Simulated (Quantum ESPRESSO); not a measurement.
# Gd2CCl2: which magnetic order is lowest, part 2 of 3

Does Gd2CCl2 prefer parallel or opposed moments, or none?

Quantum ESPRESSO 7.5; revPBE; plane waves with SSSP 1.3 efficiency PBE potentials, no spin-orbit coupling.

So far, absolute magnetization (μB): step 2 (start 1: ferro ++) 14.3.

**3. Run 2 (antiferro +−)**

File pw.in:

```
&CONTROL
  calculation = 'scf'
  prefix = 'pwscf'
  outdir = './tmp'
  pseudo_dir = './pseudo'
  disk_io = 'nowf'
  tprnfor = .true.
  tstress = .true.
/
&SYSTEM
  ibrav = 0
  celldm(1) = 8
  nat = 5
  ntyp = 4
  ecutwfc = 45
  ecutrho = 360
  nbnd = 37
  input_dft = 'revpbe'
  occupations = 'smearing'
  smearing = 'fd'
  degauss = 0.01469973
  nspin = 2
  starting_magnetization(1) = 0.3889
  starting_magnetization(2) = -0.3889
  starting_magnetization(3) = 0
  starting_magnetization(4) = 0
/
&ELECTRONS
  conv_thr = 1d-08
  electron_maxstep = 150
  mixing_beta = 0.3
/
ATOMIC_SPECIES
Gd1   157.2500 Gd.paw.z_18.atompaw.wentzcovitch.v1.2.upf
Gd2   157.2500 Gd.paw.z_18.atompaw.wentzcovitch.v1.2.upf
C      12.0110 C.pbe-n-kjpaw_psl.1.0.0.UPF
Cl     35.4500 cl_pbe_v1.4.uspp.F.UPF
CELL_PARAMETERS alat
   0.8889507906005    0.0000000000000    0.0000000000000
  -0.4444753953003    0.7698539673833    0.0000000000000
   0.0000000000000    0.0000000000000    2.2344357913341
ATOMIC_POSITIONS crystal
Gd1     0.3333333333    0.6666666667    0.3547500000
Gd2     0.6666666667    0.3333333333    0.6452500000
C       0.0000000000    0.0000000000    0.5000000000
Cl      0.3333333333    0.6666666667    0.8343000000
Cl      0.6666666667    0.3333333333    0.1657000000
K_POINTS automatic
6 6 6 0 0 0
```

Launch:

```
$ OMP_NUM_THREADS=1 mpirun -n 2 pw.x -nk 2 -in pw.in > pw.out
```

The program printed:

```text
[banner, memory and clock lines left out]
Program PWSCF v.7.5 starts

     file Gd.paw.z_18.atompaw.wentzcovitch.v1.2.upf: wavefunction(s)  6S 0P 5D 0D 4F 0F renormalized
     file Gd.paw.z_18.atompaw.wentzcovitch.v1.2.upf: wavefunction(s)  6S 0P 5D 0D 4F 0F renormalized
     file C.pbe-n-kjpaw_psl.1.0.0.UPF: wavefunction(s)  2S 2P renormalized

     IMPORTANT: XC functional enforced from input :
     Exchange-correlation= REVPBE
                           (   1   4   4   4   0   0   0)
     Any further DFT definition will be discarded
     Please, verify this is what you really want

     Message from routine setup:
     using ibrav=0 with symmetry is DISCOURAGED, use correct ibrav instead

     bravais-lattice index     =            0
     lattice parameter (alat)  =       8.0000  a.u.
     unit-cell volume          =     782.9318 (a.u.)^3
     number of atoms/cell      =            5
     number of atomic types    =            4
     number of electrons       =        54.00
     number of Kohn-Sham states=           37
     kinetic-energy cutoff     =      45.0000  Ry
     charge density cutoff     =     360.0000  Ry
     scf convergence threshold =      1.0E-08
     mixing beta               =       0.3000
     number of iterations used =            8  plain     mixing
     Exchange-correlation= REVPBE
                           (   1   4   4   4   0   0   0)

     celldm(1)=   8.000000  celldm(2)=   0.000000  celldm(3)=   0.000000
     celldm(4)=   0.000000  celldm(5)=   0.000000  celldm(6)=   0.000000

     crystal axes: (cart. coord. in units of alat)
               a(1) = (   0.888951   0.000000   0.000000 )
               a(2) = (  -0.444475   0.769854   0.000000 )
               a(3) = (   0.000000   0.000000   2.234436 )

     reciprocal axes: (cart. coord. in units 2 pi/alat)
               b(1) = (  1.124922  0.649474 -0.000000 )
               b(2) = (  0.000000  1.298948  0.000000 )
               b(3) = (  0.000000 -0.000000  0.447540 )

     PseudoPot. # 1 for Gd read from file:
     Gd.paw.z_18.atompaw.wentzcovitch.v1.2.upf
     Pseudo is Projector augmented-wave + core cor, Zval = 18.0

     PseudoPot. # 2 for Gd read from file:
     Gd.paw.z_18.atompaw.wentzcovitch.v1.2.upf
     Pseudo is Projector augmented-wave + core cor, Zval = 18.0

     PseudoPot. # 3 for C  read from file:
     C.pbe-n-kjpaw_psl.1.0.0.UPF
     Pseudo is Projector augmented-wave + core cor, Zval =  4.0

     PseudoPot. # 4 for Cl read from file:
     cl_pbe_v1.4.uspp.F.UPF
     Pseudo is Ultrasoft + core correction, Zval =  7.0

     atomic species   valence    mass     pseudopotential
     Gd1              18.00   157.25000     Gd( 1.00)
     Gd2              18.00   157.25000     Gd( 1.00)
     C                 4.00    12.01100     C ( 1.00)
     Cl                7.00    35.45000     Cl( 1.00)

     Starting magnetic structure
     atomic species   magnetization
     Gd1             0.389
     Gd2            -0.389
     C               0.000
     Cl              0.000

      6 Sym. Ops. (no inversion) found

   Cartesian axes

     site n.     atom                  positions (alat units)
         1        Gd1    tau(   1) = (  -0.0000000   0.5132360   0.7926661  )
         2        Gd2    tau(   2) = (   0.4444754   0.2566180   1.4417697  )
         3        C      tau(   3) = (   0.0000000   0.0000000   1.1172179  )
         4        Cl     tau(   4) = (  -0.0000000   0.5132360   1.8641898  )
         5        Cl     tau(   5) = (   0.4444754   0.2566180   0.3702460  )

     number of k points=    34  Fermi-Dirac smearing, width (Ry)=  0.0147
                       cart. coord. in units 2pi/alat
        k(    1) = (   0.0000000   0.0000000   0.0000000), wk =   0.0046296
        k(    2) = (   0.0000000   0.0000000   0.0745900), wk =   0.0092593
        k(    3) = (   0.0000000   0.0000000   0.1491801), wk =   0.0092593
        k(    4) = (   0.0000000   0.0000000  -0.2237701), wk =   0.0046296
        k(    5) = (   0.0000000   0.2164913   0.0000000), wk =   0.0277778
        [... 29 further k-points ...]

     Dense  grid:    90311 G-vectors     FFT dimensions: (  45,  45, 108)

     Smooth grid:    31913 G-vectors     FFT dimensions: (  32,  32,  80)

     Check: negative core charge=   -0.000003
     Generating pointlists ...
     new r_m :   0.2505 (alat units)  2.0039 (a.u.) for type    1
     new r_m :   0.2505 (alat units)  2.0039 (a.u.) for type    2
     new r_m :   0.2505 (alat units)  2.0039 (a.u.) for type    3
     new r_m :   0.2742 (alat units)  2.1936 (a.u.) for type    4

     Initial potential from superposition of free atoms

     starting charge      53.9896, renormalised to      54.0000

     negative rho (up, down):  1.496E-02 1.496E-02
     Starting wfcs are   76 randomized atomic wfcs
     Checking if some PAW data can be deallocated...

     Self-consistent Calculation

     iteration #  1     ecut=    45.00 Ry     beta= 0.30
     Davidson diagonalization with overlap
     ethr =  1.00E-02,  avg # of iterations =  2.0

     negative rho (up, down):  1.511E-02 1.511E-02

     total energy              =   -1454.25399166 Ry
     estimated scf accuracy    <       1.70613752 Ry

     total magnetization       =    -0.01 Bohr mag/cell
     absolute magnetization    =    14.37 Bohr mag/cell

     iteration #  2     ecut=    45.00 Ry     beta= 0.30
     Davidson diagonalization with overlap
     ethr =  3.16E-03,  avg # of iterations =  2.2

     negative rho (up, down):  1.514E-02 1.514E-02

     total energy              =   -1453.96503439 Ry
     estimated scf accuracy    <       2.83865531 Ry

     total magnetization       =     0.81 Bohr mag/cell
     absolute magnetization    =    11.92 Bohr mag/cell

     [... further iterations left out ...]

     iteration # 17     ecut=    45.00 Ry     beta= 0.30
     Davidson diagonalization with overlap
     ethr =  3.57E-11,  avg # of iterations =  6.3

     negative rho (up, down):  1.473E-02 1.473E-02

     total energy              =   -1454.83162531 Ry
     estimated scf accuracy    <       0.00000002 Ry

     total magnetization       =     0.00 Bohr mag/cell
     absolute magnetization    =    14.13 Bohr mag/cell

     iteration # 18     ecut=    45.00 Ry     beta= 0.30
     Davidson diagonalization with overlap
     ethr =  3.57E-11,  avg # of iterations =  4.5

     negative rho (up, down):  1.473E-02 1.473E-02

     Magnetic moment per site  (integrated on atomic sphere of radius R)
     atom   1 (R=0.250)  charge= 14.6471  magn=  6.8703
     atom   2 (R=0.250)  charge= 14.6471  magn= -6.8703
     atom   3 (R=0.250)  charge=  4.1489  magn=  0.0000
     atom   4 (R=0.274)  charge=  6.2262  magn=  0.0043
     atom   5 (R=0.274)  charge=  6.2262  magn= -0.0043

     End of self-consistent calculation

     [... lines left out ...]
     the Fermi energy is     8.8994 ev

!    total energy              =   -1454.83162532 Ry
     estimated scf accuracy    <          1.4E-09 Ry
     smearing contrib. (-TS)   =      -0.00811531 Ry
     internal energy E=F+TS    =   -1454.82351001 Ry

     The total energy is F=E-TS. E is the sum of the following terms:
     one-electron contribution =    -363.47063680 Ry
     hartree contribution      =     212.96336377 Ry
     xc contribution           =     -70.94316870 Ry
     ewald contribution        =    -294.90834947 Ry
     one-center paw contrib.   =    -938.46471881 Ry

     total magnetization       =     0.00 Bohr mag/cell
     absolute magnetization    =    14.13 Bohr mag/cell

     convergence has been achieved in  18 iterations

     negative rho (up, down):  1.473E-02 1.473E-02

     Forces acting on atoms (cartesian axes, Ry/au):

     atom    1 type  1   force =     0.00000000    0.00000000   -0.00809860
     atom    2 type  2   force =     0.00000000   -0.00000000    0.00807855
     atom    3 type  3   force =     0.00000000    0.00000000    0.00001154
     atom    4 type  4   force =     0.00000000   -0.00000000   -0.00548446
     atom    5 type  4   force =     0.00000000    0.00000000    0.00549297

     Total force =     0.013824     Total SCF correction =     0.000205

     Computing stress (Cartesian axis) and pressure

     negative rho (up, down):  1.473E-02 1.473E-02
          total   stress  (Ry/bohr**3)                   (kbar)     P=       18.84
   0.00013470   0.00000000   0.00000000           19.82        0.00        0.00
   0.00000000   0.00013470   0.00000000            0.00       19.82        0.00
   0.00000000  -0.00000000   0.00011479            0.00       -0.00       16.89
```

The job ended after 4 min (2 MPI ranks of Arm Neoverse V2, shared host; peak memory 1.2 GiB; 7.9 min of CPU time).

Spin moment in the atom's sphere by atom:

```tsv
atom	spin moment in the atom's sphere (μB)
Gd1	6.87
Gd2	-6.87
C3	0.00
Cl4	0.00
Cl5	0.00
```

This step gave:

* smearing term TS: 0.1104 eV
* pressure: 1.884 GPa
* magnetization: 0 μB
* absolute magnetization: 14.13 μB
* final state: antiferromagnetic

Spin density in the ac plane at fractional y = 0.333, with atoms of Gd and Cl within 0.2 Å of it.

Values in units of 1e0 e/Å³, 24 rows by 14 columns, each cell a mean:
```
 0.0  0.0  0.0  0.0  0.0  0.0  0.0  0.0  0.0  0.0  0.0  0.0  0.0  0.0
 0.0  0.0  0.0  0.0  0.0  0.0  0.0  0.0  0.0  0.0  0.0  0.0  0.0  0.0
 0.0  0.0  0.0  0.0  0.0  0.0  0.0  0.0  0.0  0.0  0.0  0.0  0.0  0.0
 0.0  0.0  0.0  0.0  0.0  0.0  0.0  0.0  0.0  0.0  0.0  0.0  0.0  0.0
 0.0  0.0  0.0  0.0  0.0  0.0  0.0  0.0  0.0  0.0  0.0  0.0  0.0  0.0
 0.0  0.0  0.0  0.0  0.0  0.0  0.0  0.0 -0.1 -0.1 -0.1  0.0  0.0  0.0
 0.0  0.0  0.0  0.0  0.0  0.0 -0.1 -0.4 -1.2 -1.6 -1.1 -0.4 -0.1  0.0
 0.0  0.0  0.0  0.0  0.0  0.0 -0.4 -2.3 -5.5 -7.2 -5.4 -2.3 -0.4  0.0
 0.0  0.0  0.0  0.0  0.0 -0.1 -0.7 -3.3 -7.7 -9.9 -7.6 -3.2 -0.6 -0.1
 0.0  0.0  0.0  0.0  0.0  0.0 -0.2 -1.4 -3.4 -4.5 -3.4 -1.3 -0.2  0.0
 0.0  0.0  0.0  0.0  0.0  0.0  0.0 -0.1 -0.4 -0.5 -0.4 -0.1  0.0  0.0
 0.0  0.0  0.0  0.0  0.0  0.0  0.0  0.0  0.0  0.0  0.0  0.0  0.0  0.0
 0.0  0.0  0.0  0.0  0.0  0.0  0.0  0.0  0.0  0.0  0.0  0.0  0.0  0.0
 0.0  0.0  0.0  0.0  0.0  0.0  0.0  0.0  0.0  0.0  0.0  0.0  0.0  0.0
 0.0  0.0  0.0  0.0  0.0  0.0  0.0  0.0  0.0  0.0  0.0  0.0  0.0  0.0
 0.0  0.0  0.0  0.0  0.0  0.0  0.0  0.0  0.0  0.0  0.0  0.0  0.0  0.0
 0.0  0.0  0.0  0.0  0.0  0.0  0.0  0.0  0.0  0.0  0.0  0.0  0.0  0.0
 0.0  0.0  0.0  0.0  0.0  0.0  0.0  0.0  0.0  0.0  0.0  0.0  0.0  0.0
 0.0  0.0  0.0  0.0  0.0  0.0  0.0  0.0  0.0  0.0  0.0  0.0  0.0  0.0
 0.0  0.0  0.0  0.0  0.0  0.0  0.0  0.0  0.0  0.0  0.0  0.0  0.0  0.0
 0.0  0.0  0.0  0.0  0.0  0.0  0.0  0.0  0.0  0.0  0.0  0.0  0.0  0.0
 0.0  0.0  0.0  0.0  0.0  0.0  0.0  0.0  0.0  0.0  0.0  0.0  0.0  0.0
 0.0  0.0  0.0  0.0  0.0  0.0  0.0  0.0  0.0  0.0  0.0  0.0  0.0  0.0
 0.0  0.0  0.0  0.0  0.0  0.0  0.0  0.0  0.0  0.0  0.0  0.0  0.0  0.0
```
Columns run along a (3.8 Å), rows up along c (9.5 Å). Atoms in or near the plane, at fractional coordinates: Gd at (0.67, 0.65), Cl at (0.67, 0.17).

Valence density in the ac plane at fractional y = 0.333, with atoms of Gd and Cl within 0.2 Å of it. It is the smooth field of the valence electrons, not physical close to the nuclei.

Values in e/Å³, 24 rows by 14 columns, each cell a mean:
```
 0  0  0  0  0  0  0  0  0  0  0  0  0  0
 0  0  0  0  0  0  0  0  0  0  0  0  0  0
 0  0  0  0  0  0  0  0  0  0  0  0  0  0
 0  0  0  0  0  0  0  0  0  0  0  0  0  0
 0  0  0  0  0  0  0  0  0  0  0  0  0  0
 0  0  0  0  0  0  0  0  0  1  0  0  0  0
 0  0  0  0  0  0  1  1  3  3  3  1  1  0
 0  0  0  0  0  0  2  5  8 10  8  4  2  0
 0  0  0  0  0  1  2  6 11 13 10  6  2  0
 0  0  0  0  0  0  1  3  6  7  6  3  1  0
 0  0  0  0  0  0  0  1  1  2  1  1  0  0
 0  0  0  0  0  0  0  0  0  0  0  0  0  0
 0  0  0  0  0  0  0  0  0  0  0  0  0  0
 0  0  0  0  0  0  0  0  0  0  0  0  0  0
 0  0  0  0  0  0  0  0  0  0  0  0  0  0
 0  0  0  0  0  0  0  0  0  0  0  0  0  0
 0  0  0  0  0  0  0  0  0  0  0  0  0  0
 0  0  0  0  0  0  0  1  1  1  1  1  0  0
 0  0  0  0  0  0  1  1  2  2  2  1  1  0
 0  0  0  0  0  0  1  2  1  0  1  2  1  0
 0  0  0  0  0  0  1  2  1  1  1  2  1  0
 0  0  0  0  0  0  0  1  1  1  1  1  0  0
 0  0  0  0  0  0  0  0  0  0  0  0  0  0
 0  0  0  0  0  0  0  0  0  0  0  0  0  0
```
Columns run along a (3.8 Å), rows up along c (9.5 Å). Atoms in or near the plane, at fractional coordinates: Gd at (0.67, 0.65), Cl at (0.67, 0.17).

**4. Run 3 (no spin polarisation)**

pw.in, as its differences from that of step 3:

```diff
@@ -13,3 +13,3 @@
   nat = 5
-  ntyp = 4
+  ntyp = 3
   ecutwfc = 45
@@ -21,7 +21,2 @@
   degauss = 0.01469973
-  nspin = 2
-  starting_magnetization(1) = 0.3889
-  starting_magnetization(2) = -0.3889
-  starting_magnetization(3) = 0
-  starting_magnetization(4) = 0
 /
@@ -33,4 +28,3 @@
 ATOMIC_SPECIES
-Gd1   157.2500 Gd.paw.z_18.atompaw.wentzcovitch.v1.2.upf
-Gd2   157.2500 Gd.paw.z_18.atompaw.wentzcovitch.v1.2.upf
+Gd    157.2500 Gd.paw.z_18.atompaw.wentzcovitch.v1.2.upf
 C      12.0110 C.pbe-n-kjpaw_psl.1.0.0.UPF
@@ -42,4 +36,4 @@
 ATOMIC_POSITIONS crystal
-Gd1     0.3333333333    0.6666666667    0.3547500000
-Gd2     0.6666666667    0.3333333333    0.6452500000
+Gd      0.3333333333    0.6666666667    0.3547500000
+Gd      0.6666666667    0.3333333333    0.6452500000
 C       0.0000000000    0.0000000000    0.5000000000
```

The program printed:

```text
     [... lines left out ...]
Program PWSCF v.7.5 starts
     [... lines left out ...]
     number of atoms/cell      =            5
     [... lines left out ...]
     number of electrons       =        54.00
     number of Kohn-Sham states=           37
     kinetic-energy cutoff     =      45.0000  Ry
     charge density cutoff     =     360.0000  Ry
     scf convergence threshold =      1.0E-08
     [... lines left out ...]
     12 Sym. Ops., with inversion, found
     [... lines left out ...]
     number of k points=    34  Fermi-Dirac smearing, width (Ry)=  0.0147
     [... lines left out ...]
     iteration # 19     ecut=    45.00 Ry     beta= 0.30
     [... lines left out ...]
     the Fermi energy is     8.5865 ev
!    total energy              =   -1453.86349336 Ry
     estimated scf accuracy    <          1.1E-09 Ry
     smearing contrib. (-TS)   =      -0.26827829 Ry
     [... lines left out ...]
     convergence has been achieved in  19 iterations
     [... lines left out ...]
     Total force =     0.029526     Total SCF correction =     0.000027
     [... lines left out ...]
          total   stress  (Ry/bohr**3)                   (kbar)     P=       12.06
     [... lines left out ...]
```

The job ended after 1.9 min (2 MPI ranks; peak memory 1.1 GiB).

This step gave:

```
smearing term TS : 3.650 eV
pressure         : 1.206 GPa
final state      : non-magnetic (no spin polarisation)
```

**5. The states side by side**

An order is kept where moments of 0.15 μB or more survive with the typed signs; meshes match where a doubled cell samples the same k points as the first cell.

Orders:

```tsv
start	final state	typed order kept	energy over the lowest (meV a seeded atom)	largest site moment (μB)	net moment (μB a cell of the first run)	mesh matched	CPU time (s)
ferro ++	ferromagnetic	yes	0	6.881	14.02	yes	391.9
antiferro +-	antiferromagnetic	yes	8.794	6.87	0	yes	476.7
no spin polarisation	non-magnetic	-	6595	0	0	yes	229.9
```

**6. The lowest state again, with its states saved**

pw.in, as its differences from that of step 4:

```diff
@@ -5,3 +5,3 @@
   pseudo_dir = './pseudo'
-  disk_io = 'nowf'
+  disk_io = 'low'
   tprnfor = .true.
@@ -16,3 +16,3 @@
   ecutrho = 360
-  nbnd = 37
+  nbnd = 48
   input_dft = 'revpbe'
@@ -21,2 +21,6 @@
   degauss = 0.01469973
+  nspin = 2
+  starting_magnetization(1) = 0.3889
+  starting_magnetization(2) = 0
+  starting_magnetization(3) = 0
 /
```

The program printed:

```text
     [... lines left out ...]
Program PWSCF v.7.5 starts
     [... lines left out ...]
     number of atoms/cell      =            5
     [... lines left out ...]
     number of electrons       =        54.00
     number of Kohn-Sham states=           48
     kinetic-energy cutoff     =      45.0000  Ry
     charge density cutoff     =     360.0000  Ry
     scf convergence threshold =      1.0E-08
     [... lines left out ...]
     12 Sym. Ops., with inversion, found
     [... lines left out ...]
     number of k points=    34  Fermi-Dirac smearing, width (Ry)=  0.0147
     [... lines left out ...]
     iteration # 15     ecut=    45.00 Ry     beta= 0.30
     [... lines left out ...]
     Magnetic moment per site  (integrated on atomic sphere of radius R)
     atom   1 (R=0.250)  charge= 14.6477  magn=  6.8809
     atom   2 (R=0.250)  charge= 14.6477  magn=  6.8809
     atom   3 (R=0.250)  charge=  4.1475  magn= -0.1188
     atom   4 (R=0.274)  charge=  6.2258  magn= -0.0076
     atom   5 (R=0.274)  charge=  6.2258  magn= -0.0076
     [... lines left out ...]
     the Fermi energy is     8.8702 ev
!    total energy              =   -1454.83291804 Ry
     estimated scf accuracy    <          2.7E-09 Ry
     smearing contrib. (-TS)   =      -0.00837516 Ry
     [... lines left out ...]
     total magnetization       =    14.02 Bohr mag/cell
     absolute magnetization    =    14.31 Bohr mag/cell
     convergence has been achieved in  15 iterations
     [... lines left out ...]
     Total force =     0.012590     Total SCF correction =     0.000125
     [... lines left out ...]
          total   stress  (Ry/bohr**3)                   (kbar)     P=       17.91
     [... lines left out ...]
```

It took 3.3 min on 2 MPI ranks; peak memory 1.2 GiB.

This step gave:

```
smearing term TS       : 0.1139 eV
pressure               : 1.790 GPa
magnetization          : 14.02 μB
absolute magnetization : 14.31 μB
final state            : ferromagnetic
largest moment         : 6.881 μB
```

(Continued in part 3 of 3.)

[Logs and program files are shortened in this print: banners, set-up blocks, solver, clock and traceback lines can be left out without a mark of their own.]

[Logs are printed without paths, hosts, clocks, repeated set-up lines and the standing remarks that a program may print on its own settings, such as how far it seeks lower states.]

[Hosts, paths, dates, database ids (printed as entryN), source tags and the programs' standing remarks are cut or masked in the printed files.]

[Where a cell is said to come from a database of computed structures, the database is the Materials Project.]
